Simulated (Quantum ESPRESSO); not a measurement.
**VSe2: which magnetic order is lowest**

Wanted: the moments of VSe2 and the energy of each order that was tried.

Method: PBE with U = 3.2 eV on V d (ortho-atomic projectors); plane waves with GBRV 1.5 PBE potentials, no spin-orbit coupling, in Quantum ESPRESSO 7.5.

### Step 1. Starting point

Symmetry: P-3m1, No. 164, trigonal system. Conventional cell: a = 3.356 Å, b = 3.356 Å, c = 6.104 Å, α = 90.00°, β = 90.00°, γ = 120.00°. Nearest to V lie 6 Se at 2.43 Å. Nearest to Se lie 3 V at 2.43 Å. Farther neighbours and most contacts between anions are not listed.

The cell comes from Materials Project 2023-11-01, a database of computed structures, and need not be the stable phase.

### Step 2. Run 1, typed as ferro +

The signs are those of the starting moments on the seeded atoms, the atoms that are given a moment.

pw.in reads:

```
&CONTROL
  calculation = 'scf'
  prefix = 'pwscf'
  outdir = './tmp'
  pseudo_dir = './pseudo'
  disk_io = 'nowf'
/
&SYSTEM
  ibrav = 0
  celldm(1) = 8
  nat = 3
  ntyp = 2
  ecutwfc = 40
  ecutrho = 280
  nbnd = 21
  occupations = 'smearing'
  smearing = 'fd'
  degauss = 0.00367493
  nspin = 2
  starting_magnetization(1) = 0.1538
  starting_magnetization(2) = 0
/
&ELECTRONS
  conv_thr = 6d-09
  electron_maxstep = 150
  mixing_beta = 0.3
/
ATOMIC_SPECIES
V      50.9415 v_pbe_v1.4.uspp.F.UPF
Se     78.9710 se_pbe_v1.uspp.F.UPF
CELL_PARAMETERS alat
   0.7927401092805    0.0000000000000    0.0000000000000
  -0.3963700546403    0.6865330129770    0.0000000000000
   0.0000000000000    0.0000000000000    1.4418610330895
ATOMIC_POSITIONS crystal
V       0.0000000000    0.0000000000    0.0000000000
Se      0.6666666700    0.3333333300    0.7587290600
Se      0.3333333300    0.6666666700    0.2412709400
K_POINTS automatic
8 8 4 0 0 0
HUBBARD {ortho-atomic}
U V-3d 3.2000
```

The run is started by

```
OMP_NUM_THREADS=1 mpirun -n 4 pw.x -nk 4 -in pw.in > pw.out
```

What it wrote:

```text
Program PWSCF v.7.5 starts

     Message from routine setup:
     using ibrav=0 with symmetry is DISCOURAGED, use correct ibrav instead

     K-points division:     npool     =       4
     Subspace diagonalization in iterative solution of the eigenvalue problem:

     G-vector sticks info
     --------------------
     sticks:   dense  smooth     PW     G-vecs:    dense   smooth      PW
     Sum         769     439    139                31717    13697    2335

     Using Slab Decomposition

     bravais-lattice index     =            0
     lattice parameter (alat)  =       8.0000  a.u.
     unit-cell volume          =     401.7775 (a.u.)^3
     number of atoms/cell      =            3
     number of atomic types    =            2
     number of electrons       =        25.00
     number of Kohn-Sham states=           21
     kinetic-energy cutoff     =      40.0000  Ry
     charge density cutoff     =     280.0000  Ry
     scf convergence threshold =      6.0E-09
     mixing beta               =       0.3000
     number of iterations used =            8  plain     mixing
     Exchange-correlation= SLA  PW   PBE  PBE
                           (   1   4   3   4   0   0   0)
     Hubbard projectors: ortho-atomic
     Hubbard parameters of DFT+U (Dudarev formulation) in eV:
     U(V-3d) =  3.2000

     Internal variables: lda_plus_u =T, lda_plus_u_kind = 0

     Internal variables: orbital_resolved =F, hub_pot_fix =F, apply_U = F

     celldm(1)=   8.000000  celldm(2)=   0.000000  celldm(3)=   0.000000
     celldm(4)=   0.000000  celldm(5)=   0.000000  celldm(6)=   0.000000

     crystal axes: (cart. coord. in units of alat)
               a(1) = (   0.792740   0.000000   0.000000 )
               a(2) = (  -0.396370   0.686533   0.000000 )
               a(3) = (   0.000000   0.000000   1.441861 )

     reciprocal axes: (cart. coord. in units 2 pi/alat)
               b(1) = (  1.261447  0.728297 -0.000000 )
               b(2) = (  0.000000  1.456594  0.000000 )
               b(3) = (  0.000000 -0.000000  0.693548 )

     PseudoPot. # 1 for V  read from file:
     v_pbe_v1.4.uspp.F.UPF
     Pseudo is Ultrasoft + core correction, Zval = 13.0
     Generated by new atomic code, or converted to UPF format
     Using radial grid of  853 points,  6 beta functions with:
                l(1) =   0
                l(2) =   0
                l(3) =   1
                l(4) =   1
                l(5) =   2
                l(6) =   2
     Q(r) pseudized with  8 coefficients,  rinner =    1.100   1.100   1.100
                                                       1.100   1.100

     PseudoPot. # 2 for Se read from file:
     se_pbe_v1.uspp.F.UPF
     Pseudo is Ultrasoft + core correction, Zval =  6.0
     Generated by new atomic code, or converted to UPF format
     Using radial grid of  877 points,  6 beta functions with:
                l(1) =   0
                l(2) =   0
                l(3) =   1
                l(4) =   1
                l(5) =   2
                l(6) =   2
     Q(r) pseudized with  8 coefficients,  rinner =    1.300   1.300   1.300
                                                       1.300   1.300

     atomic species   valence    mass     pseudopotential
     V                13.00    50.94150     V ( 1.00)
     Se                6.00    78.97100     Se( 1.00)

     Starting magnetic structure
     atomic species   magnetization
     V               0.154
     Se              0.000

     12 Sym. Ops., with inversion, found

   Cartesian axes

     site n.     atom                  positions (alat units)
         1        V      tau(   1) = (   0.0000000   0.0000000   0.0000000  )
         2        Se     tau(   2) = (   0.3963701   0.2288443   1.0939819  )
         3        Se     tau(   3) = (  -0.0000000   0.4576887   0.3478792  )

     number of k points=    35  Fermi-Dirac smearing, width (Ry)=  0.0037
                       cart. coord. in units 2pi/alat
        k(    1) = (   0.0000000   0.0000000   0.0000000), wk =   0.0039062
        k(    2) = (   0.0000000   0.0000000   0.1733870), wk =   0.0078125
        k(    3) = (   0.0000000   0.0000000  -0.3467741), wk =   0.0039062
        k(    4) = (   0.0000000   0.1820743   0.0000000), wk =   0.0234375
        k(    5) = (   0.0000000   0.1820743   0.1733870), wk =   0.0234375
        [... 30 further k-points ...]

     Dense  grid:    31717 G-vectors     FFT dimensions: (  36,  36,  64)

     Smooth grid:    13697 G-vectors     FFT dimensions: (  25,  25,  48)

     Generating pointlists ...
     new r_m :   0.2371 (alat units)  1.8971 (a.u.) for type    1
     new r_m :   0.2371 (alat units)  1.8971 (a.u.) for type    2

     Initial potential from superposition of free atoms

     starting charge      24.9986, renormalised to      25.0000

     negative rho (up, down):  6.158E-04 4.494E-04

     STARTING HUBBARD OCCUPATIONS:

     =================== HUBBARD OCCUPATIONS ===================
     ------------------------ ATOM    1 ------------------------
     Tr[ns(  1)] (up, down, total) =   3.00000  0.00000  3.00000
     Atomic magnetic moment for atom   1 =   3.00000
     [... lines left out ...]
     Number of occupied Hubbard levels =    3.0000

     Atomic wfc used for Hubbard projectors are orthogonalized

     Starting wfcs are   18 randomized atomic wfcs +    3 random wfcs

     Self-consistent Calculation

     iteration #  1     ecut=    40.00 Ry     beta= 0.30
     Davidson diagonalization with overlap
     ethr =  1.00E-02,  avg # of iterations =  5.0

     =================== HUBBARD OCCUPATIONS ===================
     ------------------------ ATOM    1 ------------------------
     Tr[ns(  1)] (up, down, total) =   2.98431  0.91545  3.89976
     Atomic magnetic moment for atom   1 =   2.06886
     [... lines left out ...]
     Number of occupied Hubbard levels =    3.8998

     Threshold (ethr) on eigenvalues was too large:
     Diagonalizing with lowered threshold

     Davidson diagonalization with overlap
     ethr =  3.48E-04,  avg # of iterations =  2.2

     negative rho (up, down):  4.740E-04 6.463E-04

     total energy              =    -232.15628914 Ry
     estimated scf accuracy    <       0.09102571 Ry

     total magnetization       =     1.33 Bohr mag/cell
     absolute magnetization    =     2.50 Bohr mag/cell

     iteration #  2     ecut=    40.00 Ry     beta= 0.30
     Davidson diagonalization with overlap
     ethr =  3.64E-04,  avg # of iterations =  2.3

     negative rho (up, down):  4.253E-04 7.444E-04

     total energy              =    -232.16707508 Ry
     estimated scf accuracy    <       0.04077226 Ry

     total magnetization       =     1.19 Bohr mag/cell
     absolute magnetization    =     2.17 Bohr mag/cell

     iteration #  3     ecut=    40.00 Ry     beta= 0.30
     Davidson diagonalization with overlap
     ethr =  1.63E-04,  avg # of iterations =  1.5

     negative rho (up, down):  3.308E-04 8.506E-04

     total energy              =    -232.17127407 Ry
     estimated scf accuracy    <       0.04051708 Ry

     total magnetization       =     1.33 Bohr mag/cell
     absolute magnetization    =     2.40 Bohr mag/cell

     [... further iterations left out ...]

     iteration # 16     ecut=    40.00 Ry     beta= 0.30
     Davidson diagonalization with overlap
     ethr =  2.75E-09,  avg # of iterations =  1.1

     negative rho (up, down):  1.822E-04 1.054E-03

     total energy              =    -232.17957715 Ry
     estimated scf accuracy    <       0.00000024 Ry

     total magnetization       =     1.23 Bohr mag/cell
     absolute magnetization    =     2.29 Bohr mag/cell

     iteration # 17     ecut=    40.00 Ry     beta= 0.30
     Davidson diagonalization with overlap
     ethr =  9.69E-10,  avg # of iterations =  2.3

     negative rho (up, down):  1.824E-04 1.054E-03

     total energy              =    -232.17957741 Ry
     estimated scf accuracy    <       0.00000045 Ry

     total magnetization       =     1.23 Bohr mag/cell
     absolute magnetization    =     2.29 Bohr mag/cell

     iteration # 18     ecut=    40.00 Ry     beta= 0.30
     Davidson diagonalization with overlap
     ethr =  9.69E-10,  avg # of iterations =  2.0

     negative rho (up, down):  1.826E-04 1.054E-03

     total energy              =    -232.17957746 Ry
     estimated scf accuracy    <       0.00000001 Ry

     total magnetization       =     1.23 Bohr mag/cell
     absolute magnetization    =     2.29 Bohr mag/cell

     iteration # 19     ecut=    40.00 Ry     beta= 0.30
     Davidson diagonalization with overlap
     ethr =  4.21E-11,  avg # of iterations =  2.9

     negative rho (up, down):  1.827E-04 1.054E-03

     Magnetic moment per site  (integrated on atomic sphere of radius R)
     atom   1 (R=0.237)  charge= 10.9083  magn=  1.4899
     atom   2 (R=0.237)  charge=  3.6001  magn= -0.1855
     atom   3 (R=0.237)  charge=  3.6001  magn= -0.1855

     End of self-consistent calculation

     =================== HUBBARD OCCUPATIONS ===================
     ------------------------ ATOM    1 ------------------------
     Tr[ns(  1)] (up, down, total) =   2.85678  1.00686  3.86364
     Atomic magnetic moment for atom   1 =   1.84992
     [... lines left out ...]
     Number of occupied Hubbard levels =    3.8636

     [... lines left out ...]
     the Fermi energy is     8.8239 ev

!    total energy              =    -232.17957747 Ry
     estimated scf accuracy    <          1.8E-09 Ry
     smearing contrib. (-TS)   =      -0.00119524 Ry
     internal energy E=F+TS    =    -232.17838223 Ry

     The total energy is F=E-TS. E is the sum of the following terms:
     one-electron contribution =    -114.76032783 Ry
     hartree contribution      =      66.90705728 Ry
     xc contribution           =     -79.25954769 Ry
     ewald contribution        =    -105.29042251 Ry
     Hubbard energy            =       0.22485851 Ry

     total magnetization       =     1.23 Bohr mag/cell
     absolute magnetization    =     2.29 Bohr mag/cell

     convergence has been achieved in  19 iterations

=------------------------------------------------------------------------------=
   JOB DONE.
=------------------------------------------------------------------------------=
```

It took 14 s on 4 MPI ranks of Intel Xeon 6975P-C (Granite Rapids), shared host; peak memory 0.44 GiB; 54 s of CPU time.

Spin moment in the atom's sphere by atom:

```csv
atom,spin moment in the atom's sphere (μB)
V1,1.49
Se2,-0.19
Se3,-0.19
```

Read from the output:

```yaml
smearing_term_ts: 0.01626 eV
magnetization: 1.226 μB
absolute_magnetization: 2.287 μB
final_state: ferromagnetic
```

[end of part 1 of 2]

[Logs and program files are shortened in this print: banners, set-up blocks, solver, clock and traceback lines can be left out without a mark of their own.]

[Logs are printed without paths, hosts, clocks, repeated set-up lines and the standing remarks that a program may print on its own settings, such as how far it seeks lower states.]

[Hosts, paths, dates, database ids (printed as entryN), source tags and the programs' standing remarks are cut or masked in the printed files.]

[Where a cell is said to come from a database of computed structures, the database is the Materials Project.]
